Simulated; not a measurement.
## The hydrogen on a lattice site H_Se in CdSe (P6_3mc) at charge −1

Wanted: the geometry of H_Se at charge −1 in CdSe (P6_3mc), and the states that it brings. We take a cell of 72 host atoms with 1 Se taken out and 1 H put in.

Main program and level: unnamed code; plane-wave PAW DFT, r2SCAN and PBEsol; relaxation and single points of a defect supercell at fixed charge in a uniform background.

Report form: the programs' logs are mostly left out.

**1. Set-up**

The cell holds 72 atoms: 36 Cd, 35 Se and 1 H. Its edges and angles: a = 13.023 Å, b = 13.023 Å, c = 14.159 Å, α = 90.0°, β = 90.0°, γ = 120.0°. It derives from CdSe (space group P6_3mc). Nearest the centre at fractional (0.556, 0.444, 0.438): H36 at 0.00 Å, Cd29 at 2.66 Å, Cd61 at 2.66 Å, Cd37 at 2.66 Å, Cd34 at 2.66 Å, Se27 at 4.34 Å, Se31 at 4.34 Å, Se59 at 4.34 Å. The cell carries charge −1.

The host's dielectric constants go in as inputs: (8.02, 8.02, 8.09) for the electrons alone, (11.43, 11.43, 12.09) with the ions, computed on the host (DFPT, PBEsol, on the r2SCAN cell), and a cell off the functional's own equilibrium shifts the ionic part.

The cell's shortest repeat is 13.0 Å.

**2. Relaxing the atoms, r2SCAN**

Random displacements of about 0.05 Å break the site symmetry at the start, so that the relaxation can reach a distorted minimum if there is one. Forces are taken at one point at (¼, ¼, ¼). The cell holds 1 electron more than the neutral one, with a uniform background that keeps it neutral on the whole.

qm1.relax/input.yaml

```yaml
crystal:
  lattice:
    - [13.02269577, 0.0, 0.0]
    - [-6.51134789, 11.27798537, 0.0]
    - [0.0, 0.0, 14.15932736]
  atoms:
    - { symbol: Cd, position: [0.11111111, 0.22222222, 2.861e-05] }
    - { symbol: Cd, position: [0.22222222, 0.11111111, 0.25002861] }
    - { symbol: Se, position: [0.11111111, 0.22222222, 0.18797139] }
    - { symbol: Se, position: [0.22222222, 0.11111111, 0.43797139] }
    - { symbol: Cd, position: [0.11111111, 0.22222222, 0.50002861] }
    - { symbol: Cd, position: [0.22222222, 0.11111111, 0.75002861] }
    - { symbol: Se, position: [0.11111111, 0.22222222, 0.68797139] }
    - { symbol: Se, position: [0.22222222, 0.11111111, 0.93797139] }
    - { symbol: Cd, position: [0.11111111, 0.55555556, 2.861e-05] }
    - { symbol: Cd, position: [0.22222222, 0.44444444, 0.25002861] }
    - { symbol: Se, position: [0.11111111, 0.55555556, 0.18797139] }
    - { symbol: Se, position: [0.22222222, 0.44444444, 0.43797139] }
    - { symbol: Cd, position: [0.11111111, 0.55555556, 0.50002861] }
    - { symbol: Cd, position: [0.22222222, 0.44444444, 0.75002861] }
    - { symbol: Se, position: [0.11111111, 0.55555556, 0.68797139] }
    - { symbol: Se, position: [0.22222222, 0.44444444, 0.93797139] }
    - { symbol: Cd, position: [0.11111111, 0.88888889, 2.861e-05] }
    - { symbol: Cd, position: [0.22222222, 0.77777778, 0.25002861] }
    - { symbol: Se, position: [0.11111111, 0.88888889, 0.18797139] }
    - { symbol: Se, position: [0.22222222, 0.77777778, 0.43797139] }
    - { symbol: Cd, position: [0.11111111, 0.88888889, 0.50002861] }
    - { symbol: Cd, position: [0.22222222, 0.77777778, 0.75002861] }
    - { symbol: Se, position: [0.11111111, 0.88888889, 0.68797139] }
    - { symbol: Se, position: [0.22222222, 0.77777778, 0.93797139] }
    - { symbol: Cd, position: [0.44444444, 0.22222222, 2.861e-05] }
    - { symbol: Cd, position: [0.55555556, 0.11111111, 0.25002861] }
    - { symbol: Se, position: [0.44444444, 0.22222222, 0.18797139] }
    - { symbol: Se, position: [0.55555556, 0.11111111, 0.43797139] }
    - { symbol: Cd, position: [0.44444444, 0.22222222, 0.50002861] }
    - { symbol: Cd, position: [0.55555556, 0.11111111, 0.75002861] }
    - { symbol: Se, position: [0.44444444, 0.22222222, 0.68797139] }
    - { symbol: Se, position: [0.55555556, 0.11111111, 0.93797139] }
    - { symbol: Cd, position: [0.44444444, 0.55555556, 2.861e-05] }
    - { symbol: Cd, position: [0.55555556, 0.44444444, 0.25002861] }
    - { symbol: Se, position: [0.44444444, 0.55555556, 0.18797139] }
    - { symbol: H, position: [0.55555556, 0.44444444, 0.43797139] }
    - { symbol: Cd, position: [0.44444444, 0.55555556, 0.50002861] }
    - { symbol: Cd, position: [0.55555556, 0.44444444, 0.75002861] }
    - { symbol: Se, position: [0.44444444, 0.55555556, 0.68797139] }
    - { symbol: Se, position: [0.55555556, 0.44444444, 0.93797139] }
    - { symbol: Cd, position: [0.44444444, 0.88888889, 2.861e-05] }
    - { symbol: Cd, position: [0.55555556, 0.77777778, 0.25002861] }
    - { symbol: Se, position: [0.44444444, 0.88888889, 0.18797139] }
    - { symbol: Se, position: [0.55555556, 0.77777778, 0.43797139] }
    - { symbol: Cd, position: [0.44444444, 0.88888889, 0.50002861] }
    - { symbol: Cd, position: [0.55555556, 0.77777778, 0.75002861] }
    - { symbol: Se, position: [0.44444444, 0.88888889, 0.68797139] }
    - { symbol: Se, position: [0.55555556, 0.77777778, 0.93797139] }
    - { symbol: Cd, position: [0.77777778, 0.22222222, 2.861e-05] }
    - { symbol: Cd, position: [0.88888889, 0.11111111, 0.25002861] }
    - { symbol: Se, position: [0.77777778, 0.22222222, 0.18797139] }
    - { symbol: Se, position: [0.88888889, 0.11111111, 0.43797139] }
    - { symbol: Cd, position: [0.77777778, 0.22222222, 0.50002861] }
    - { symbol: Cd, position: [0.88888889, 0.11111111, 0.75002861] }
    - { symbol: Se, position: [0.77777778, 0.22222222, 0.68797139] }
    - { symbol: Se, position: [0.88888889, 0.11111111, 0.93797139] }
    - { symbol: Cd, position: [0.77777778, 0.55555556, 2.861e-05] }
    - { symbol: Cd, position: [0.88888889, 0.44444444, 0.25002861] }
    - { symbol: Se, position: [0.77777778, 0.55555556, 0.18797139] }
    - { symbol: Se, position: [0.88888889, 0.44444444, 0.43797139] }
    - { symbol: Cd, position: [0.77777778, 0.55555556, 0.50002861] }
    - { symbol: Cd, position: [0.88888889, 0.44444444, 0.75002861] }
    - { symbol: Se, position: [0.77777778, 0.55555556, 0.68797139] }
    - { symbol: Se, position: [0.88888889, 0.44444444, 0.93797139] }
    - { symbol: Cd, position: [0.77777778, 0.88888889, 2.861e-05] }
    - { symbol: Cd, position: [0.88888889, 0.77777778, 0.25002861] }
    - { symbol: Se, position: [0.77777778, 0.88888889, 0.18797139] }
    - { symbol: Se, position: [0.88888889, 0.77777778, 0.43797139] }
    - { symbol: Cd, position: [0.77777778, 0.88888889, 0.50002861] }
    - { symbol: Cd, position: [0.88888889, 0.77777778, 0.75002861] }
    - { symbol: Se, position: [0.77777778, 0.88888889, 0.68797139] }
    - { symbol: Se, position: [0.88888889, 0.77777778, 0.93797139] }
  host:
    repeats: [3, 3, 2]
    atoms:
      - { symbol: Cd, position: [0.33333333, 0.66666667, 5.722e-05] }
      - { symbol: Cd, position: [0.66666667, 0.33333333, 0.50005722] }
      - { symbol: Se, position: [0.33333333, 0.66666667, 0.37594278] }
      - { symbol: Se, position: [0.66666667, 0.33333333, 0.87594278] }
total_charge: -1
basis:
  ecutwfc: 500
  xc_grid: 2
hamiltonian:
  xc: r2scan
  pseudopotentials: { kind: paw, paw: { folder: soft_1 } }
kpoints:
  mp_grid: { grid: [1, 1, 1], shift: [0.25, 0.25, 0.25] }
scf:
  occupations: { method: fixed }
  max_iter: 60
output:
  forces: true
  charged_corrections:
    epsilon: [8.02, 8.02, 8.09]
    static_epsilon: [11.43, 11.43, 12.09]
    defect_position: [0.555556, 0.444444, 0.437971]
relax:
  f_tol: 0.02
  max_steps: 80
  random_displacement: { amplitude: 0.05, seed: 816 }
checkpoint:
  write: "../qm1.relax.run"
  compress: false
  write_wavefunctions: true
  write_every: 100000
```

Started as:

```
$ dft run input.yaml --threads 5 --pin off --max-ram 37683MiB --backend cuda --events-out ev --progress --plain --runs-dir out
```

It took 39 s on 1 × NVIDIA H100 80GB HBM3 with 5 threads of AMD EPYC 7R13 (Zen 3), shared host; peak memory 4.1 GiB.

The steps of the relaxation:

```
step  energy less that of the first step (eV)  largest force component (eV/Å)
   1                                   0.0000                          0.6305
   2                                  -0.7468                          0.4606
   3                                  -1.0264                          0.3417
   4                                  -1.2013                          0.3687
   5                                  -1.4537                          0.4234
   6                                  -1.7314                          0.4414
   7                                  -1.9337                          0.5301
   8                                  -2.0750                          0.3930
   9                                  -2.2123                          0.4393
  10                                  -2.3306                          0.2739
  11                                  -2.3893                          0.2392
  12                                  -2.4150                          0.0928
  13                                  -2.4221                          0.0819
  14                                  -2.4266                          0.0296
  15                                  -2.4273                          0.0090
```

The atoms that moved most (Å, from the sites as typed, ahead of the random displacement, the mean shift of all atoms taken out):

```
atom      dx      dy      dz  length
 H36   0.146   1.252   0.809   1.498
Cd29  -0.119   0.512  -0.637   0.826
Cd34  -0.158  -0.389   0.622   0.751
Cd37   0.410   0.001  -0.036   0.411
Se31   0.008   0.097  -0.343   0.356
Se59  -0.232  -0.191   0.165   0.342
Cd61  -0.176   0.207   0.116   0.295
Se12   0.181   0.092   0.050   0.209
```

The largest force component ends at 0.0090 eV/Å, within the tolerance of 0.02 eV/Å. The energy fell by 2.43 eV, counted from the randomly displaced start.

Neighbours of H36 at the end:

```
atom  distance (Å)
Cd61         1.870
Cd37         1.907
Cd34         3.301
Cd29         3.306
Se68         3.442
Se63         3.499
Se44         3.511
Se39         3.542
```

**3. Levels and charges at this geometry**

Defect states can disperse in a cell of this size, so the energy is taken again at a 2×2×2 shifted mesh, on the relaxed structure. This run also reports how far each state near the gap is spread.

The sampling is now a 2×2×2 shifted mesh.

qm1.point/input.yaml

```yaml
crystal:
  checkpoint: "../qm1.relax.run"
  host: checkpoint
total_charge: -1
basis:
  ecutwfc: 500
  xc_grid: 2
hamiltonian:
  xc: r2scan
  pseudopotentials: { kind: paw, paw: { folder: soft_1 } }
kpoints:
  mp_grid: { grid: [2, 2, 2], shift: [0.5, 0.5, 0.5] }
scf:
  occupations: { method: fermi_dirac, width: 0.01 }
  max_iter: 60
output:
  forces: true
  eigenvalues: true
  charged_corrections:
    epsilon: [8.02, 8.02, 8.09]
    static_epsilon: [11.43, 11.43, 12.09]
    defect_position: [0.555556, 0.444444, 0.437971]
  eigenstates: { localisation: true }
  populations: true
  band_densities: [{ bands: [v1, v1] }, { bands: [c1, c1] }]
  write_density: true
  write_potential: true
  volumetric_format: npy
checkpoint:
  read: "../qm1.relax.run"
  write: "../qm1.point.run"
  compress: false
  write_wavefunctions: false
  write_every: 100000
```

Elapsed: 31 s, on 1 × NVIDIA H100 80GB HBM3 with 5 threads; peak memory 6.2 GiB.

Under r2SCAN at a 2×2×2 shifted mesh the largest force component on this structure is 0.08 eV/Å.

From eigenstates.tsv, first k-point; energies on the run's zero. The participation number counts the atoms that a state is spread over, of 72; bands count from 0.

```
spin  band  energy (eV)  occupation  participation  largest share on  share
both   635        6.067        2.00           46.2              Se48   0.04
both   636        6.075        2.00           46.8              Se15   0.04
both   637        6.129        2.00           41.8              Se40   0.05
both   638        6.218        2.00           45.1              Se28   0.04
both   639        6.277        2.00           45.6               Se4   0.04
both   640        7.044        2.00            9.5              Cd29   0.21
both   641        8.785        0.00           31.3              Cd37   0.10
both   642        8.960        0.00           58.0              Cd37   0.06
both   643        9.116        0.00           28.3              Cd29   0.11
both   644        9.538        0.00           60.0               Cd9   0.04
both   645        9.624        0.00           60.5              Cd70   0.04
```

Under r2SCAN at the first k-point of a 2×2×2 shifted mesh, the highest filled state is spread over 9 of 72 atoms, and the lowest empty one, 1.74 eV above it, is spread over 31 of 72 atoms.

Valence electrons by atom (Löwdin), nearest atoms first, with the excess over far atoms of the same element, which can also hold differences between inequivalent host sites (the log counts sites from 0):

```
atom  distance from the centre (Å)  electrons  excess
 H36                          1.50      1.566       -
Cd29                          2.01     19.154   0.412
Cd34                          2.08     19.135   0.393
Cd37                          2.33     18.757   0.015
Cd61                          2.67     18.740  -0.001
Se31                          4.01     17.076  -0.018
Se59                          4.03     17.084  -0.011
Se35                          4.16     17.095   0.000
```

Smooth density of the highest filled band in the ac plane at fractional y = 0.444, through the centre, with atoms of Cd and Se within 0.45 Å of it.

Values in units of 1e-2 Å⁻³, 13 rows by 16 columns, each cell a mean:
```
0.0 0.0 0.0 0.0 0.1 0.0 0.0 0.0 0.1 0.1 0.0 0.0 0.0 0.1 0.0 0.0
0.0 0.0 0.1 0.1 0.0 0.0 0.0 0.0 0.1 0.1 0.0 0.0 0.0 0.0 0.1 0.0
0.0 0.0 0.0 0.0 0.0 0.0 0.0 0.0 0.0 0.0 0.0 0.0 0.0 0.0 0.0 0.0
0.0 0.0 0.0 0.0 0.0 0.0 0.0 0.0 0.0 0.0 0.0 0.0 0.0 0.0 0.1 0.0
0.0 0.0 0.0 0.0 0.0 0.0 0.0 0.0 0.0 0.0 0.0 0.1 0.0 0.0 0.0 0.0
0.0 0.0 0.0 0.0 0.0 0.0 0.0 0.0 0.0 0.0 0.0 0.0 0.0 0.0 0.0 0.0
0.0 0.1 0.3 0.1 0.5 0.1 0.1 0.4 0.4 0.2 0.1 0.0 0.0 0.1 0.0 0.0
0.0 0.1 0.5 0.2 0.4 0.1 0.4 1.8 3.2 2.3 0.7 0.1 0.0 0.1 0.1 0.1
0.0 0.0 0.1 0.0 0.0 0.0 0.4 2.5 3.8 3.4 1.3 0.1 0.0 0.0 0.0 0.0
0.0 0.0 0.0 0.1 0.0 0.0 0.1 0.3 0.4 0.3 0.2 0.1 0.0 0.0 0.0 0.0
0.0 0.0 0.0 0.0 0.0 0.0 0.2 0.2 0.1 0.1 0.1 0.1 0.0 0.0 0.0 0.0
0.0 0.0 0.0 0.0 0.0 0.0 0.0 0.0 0.0 0.0 0.0 0.0 0.0 0.0 0.0 0.0
0.0 0.0 0.0 0.0 0.0 0.0 0.0 0.0 0.1 0.1 0.0 0.0 0.0 0.0 0.0 0.0
```
Columns run along a (13.0 Å), rows up along c (14.2 Å). Atoms in or near the plane, at fractional coordinates: Cd at (0.22, 0.25), Se at (0.24, 0.44), Cd at (0.22, 0.75), Se at (0.22, 0.94), Cd at (0.53, 0.29), Cd at (0.55, 0.75), Se at (0.55, 0.94), Cd at (0.88, 0.25), Se at (0.88, 0.44), Cd at (0.89, 0.75), Se at (0.89, 0.94).

Smooth density of the lowest empty band in the ac plane at fractional y = 0.444, through the centre, with atoms of Cd and Se within 0.45 Å of it.

Values in units of 1e-2 Å⁻³, 13 rows by 16 columns, each cell a mean:
```
0.1 0.1 0.2 0.1 0.2 0.1 0.1 0.1 0.2 0.3 0.1 0.1 0.1 0.2 0.2 0.2
0.1 0.0 0.1 0.3 0.2 0.0 0.0 0.1 0.2 0.1 0.1 0.0 0.0 0.1 0.2 0.1
0.1 0.1 0.2 0.1 0.2 0.1 0.1 0.1 0.1 0.1 0.1 0.1 0.1 0.1 0.2 0.2
0.0 0.0 0.1 0.2 0.1 0.1 0.0 0.1 0.1 0.1 0.1 0.0 0.0 0.1 0.2 0.1
0.0 0.0 0.0 0.1 0.1 0.0 0.1 0.1 0.1 0.1 0.0 0.0 0.0 0.1 0.1 0.0
0.3 0.3 0.1 0.0 0.0 0.1 0.4 0.5 0.2 0.1 0.2 0.3 0.1 0.0 0.0 0.1
0.5 0.6 0.2 0.5 0.4 0.3 1.1 1.1 0.3 0.2 0.5 0.6 0.2 0.3 0.5 0.2
0.3 0.3 0.2 0.3 0.3 0.2 0.5 0.6 0.3 0.4 0.5 0.4 0.1 0.3 0.3 0.2
0.2 0.2 0.2 0.1 0.1 0.1 0.1 0.2 0.4 0.5 0.5 0.2 0.1 0.1 0.1 0.1
0.1 0.1 0.2 0.2 0.1 0.1 0.0 0.1 0.2 0.3 0.2 0.1 0.1 0.1 0.2 0.2
0.0 0.0 0.1 0.1 0.1 0.0 0.0 0.0 0.1 0.1 0.0 0.1 0.0 0.1 0.1 0.1
0.0 0.0 0.0 0.1 0.0 0.0 0.0 0.0 0.0 0.0 0.0 0.1 0.1 0.1 0.1 0.0
0.2 0.2 0.1 0.1 0.1 0.1 0.1 0.1 0.0 0.0 0.1 0.2 0.1 0.1 0.1 0.0
```
Columns run along a (13.0 Å), rows up along c (14.2 Å). Atoms in or near the plane, at fractional coordinates: Cd at (0.22, 0.25), Se at (0.24, 0.44), Cd at (0.22, 0.75), Se at (0.22, 0.94), Cd at (0.53, 0.29), Cd at (0.55, 0.75), Se at (0.55, 0.94), Cd at (0.88, 0.25), Se at (0.88, 0.44), Cd at (0.89, 0.75), Se at (0.89, 0.94).

Electrostatic potential energy in the ac plane at fractional y = 0.444, through the centre, with atoms of Cd and Se within 0.45 Å of it. With pseudopotentials it is smooth inside the atoms' cores, unlike the true potential.

Ten even steps from '0' (-20 eV) to '9' (12 eV), each cell a mean:
```
8888874464478888885455368888885366458
9999963798369999983699358999985499548
9999986444589999996444589999998544479
9999998878899999999877899999999877889
9999986323589999986322479999997421368
9999962000158999973000048999985000027
9999872000268999984000158999986200037
9888987545789988998655689998998755689
9999999999999999999999999999999999999
9999999999999999999999999999999999999
9989999999999999999999999999999999999
8878898766789988889999999989998766799
8888885366358988889999999999984465368
9999984499448999999999999999973598368
9999997544579999999989999999997444589
9999998877899999986334689999999877899
9999985312579999862000379999986322479
9999962000158999873101489999973000048
9888873000268888888666898878874100158
9888997655789888899999999878998655789
9999999999999999999999999999999999999
9999999999999999999999999999999999999
9889999999999888999999999888999999999
8878898767898877898767898877898766789
```
Columns run along a (13.0 Å; values clipped at the 3rd and 97th percentile), rows up along c (14.2 Å). Atoms in or near the plane, at fractional coordinates: Cd at (0.22, 0.25), Se at (0.24, 0.44), Cd at (0.22, 0.75), Se at (0.22, 0.94), Cd at (0.53, 0.29), Cd at (0.55, 0.75), Se at (0.55, 0.94), Cd at (0.88, 0.25), Se at (0.88, 0.44), Cd at (0.89, 0.75), Se at (0.89, 0.94).

**4. Single point, PBEsol**

PBEsol on the same structure is run to see how far the result rests on the functional, though not on the errors that semilocal functionals share; the sampling changes too, to one point at (¼, ¼, ¼), so differences hold both changes.

The sampling is now one point at (¼, ¼, ¼).

qm1.pbesol/input.yaml

```yaml
crystal:
  checkpoint: "../qm1.relax.run"
  host: checkpoint
total_charge: -1
basis:
  ecutwfc: 420
  xc_grid: 2
hamiltonian:
  xc: pbesol
  pseudopotentials: { kind: paw, paw: { folder: soft_1 }, xc_functional: pbe }
kpoints:
  mp_grid: { grid: [1, 1, 1], shift: [0.25, 0.25, 0.25] }
scf:
  occupations: { method: fermi_dirac, width: 0.01 }
  max_iter: 60
output:
  forces: true
  eigenvalues: true
  charged_corrections:
    epsilon: [8.02, 8.02, 8.09]
    static_epsilon: [11.43, 11.43, 12.09]
    defect_position: [0.555556, 0.444444, 0.437971]
checkpoint:
  write: "../qm1.pbesol.run"
  compress: false
  write_wavefunctions: false
  write_every: 100000
```

It took 4 s on 1 × NVIDIA H100 80GB HBM3 with 5 threads; peak memory 1.5 GiB.

Under PBEsol at one point at (¼, ¼, ¼) the largest force component on this structure is 0.10 eV/Å. Filled and empty levels lie 1.42 eV apart, against 1.74 eV under r2SCAN at the same k-points.

From the caveats of place-levels on the r2SCAN run of this state at a 2×2×2 shifted mesh, each cut to its opening words:

- charge −1: its displacements don't fall off away from the defect: farther atoms stand 0.062 Å off the host's places

**5. Summary of results**

```
charge                                                                 : −1
total moment                                                           : none, the run has no spin polarisation
energy gained in the first finished relaxation of this state as set up : 2.43 eV, from the randomly displaced start
largest displacement from the ideal sites (r2SCAN)                     : 1.50 Å
neighbours of H36 (r2SCAN)                                             : Cd 1.87, Cd 1.91, Cd 3.30, Cd 3.31, Se 3.44, Se 3.50, Se 3.51, Se 3.54 Å
move of H36 off its site                                               : 1.50 Å
highest filled state at the first k-point                              : spread over 9 of 72 atoms
lowest empty state at the first k-point                                : 1.74 eV above it, spread over 31 of 72 atoms
```

What this shows: At charge −1 the cell relaxes by 2.43 eV from its start (a figure that depends in part on that start) in its first finished relaxation; after the last one (r2SCAN) atoms stand up to 1.50 Å from the ideal sites; at the first k-point the highest filled state is spread over 9 of 72 atoms and the lowest empty one lies 1.74 eV above it. place-levels (r2SCAN) holds charge −1 at 0 μB, and puts (0/−1) at 1.08 eV (no change of the lowest state) above the valence top, with a gap of 1.10 eV. The energy fell by 2.427 eV from the randomly displaced start; against the sites as typed, H36 ends farthest off, by 1.50 Å, once the mean shift is taken out. H36 ends 1.50 Å from where it was put, so the defect's name tells the start alone. Against a neutral run at the same places, place-levels reads the difference in charge as narrow (1.80 Å where it is widest against the cell, wide from 1.95 Å); the carrier so read can be that of either run. Under PBEsol at one point at (¼, ¼, ¼), the place-levels run that reads this state adds a band-filling term of -0.03 eV, which it does where it finds carriers beyond a band edge of the host. Keep in mind: r2SCAN makes the gap too small and tends to spread out bound carriers; spin–orbit coupling, which can matter with heavy atoms, is left out.

[Logs are printed without paths, hosts, clocks, repeated set-up lines and the standing remarks that a program may print on its own settings, such as how far it seeks lower states.]

[Hosts, paths, dates, database ids (printed as entryN), source tags and the programs' standing remarks are cut or masked in the printed files.]

[A defect's name tells the site on which it was built; relaxed atoms can leave that site.]

[For some hosts the program warned that the k-mesh of the response run may be too coarse for force constants and the static dielectric constant; such warnings are not shown here.]
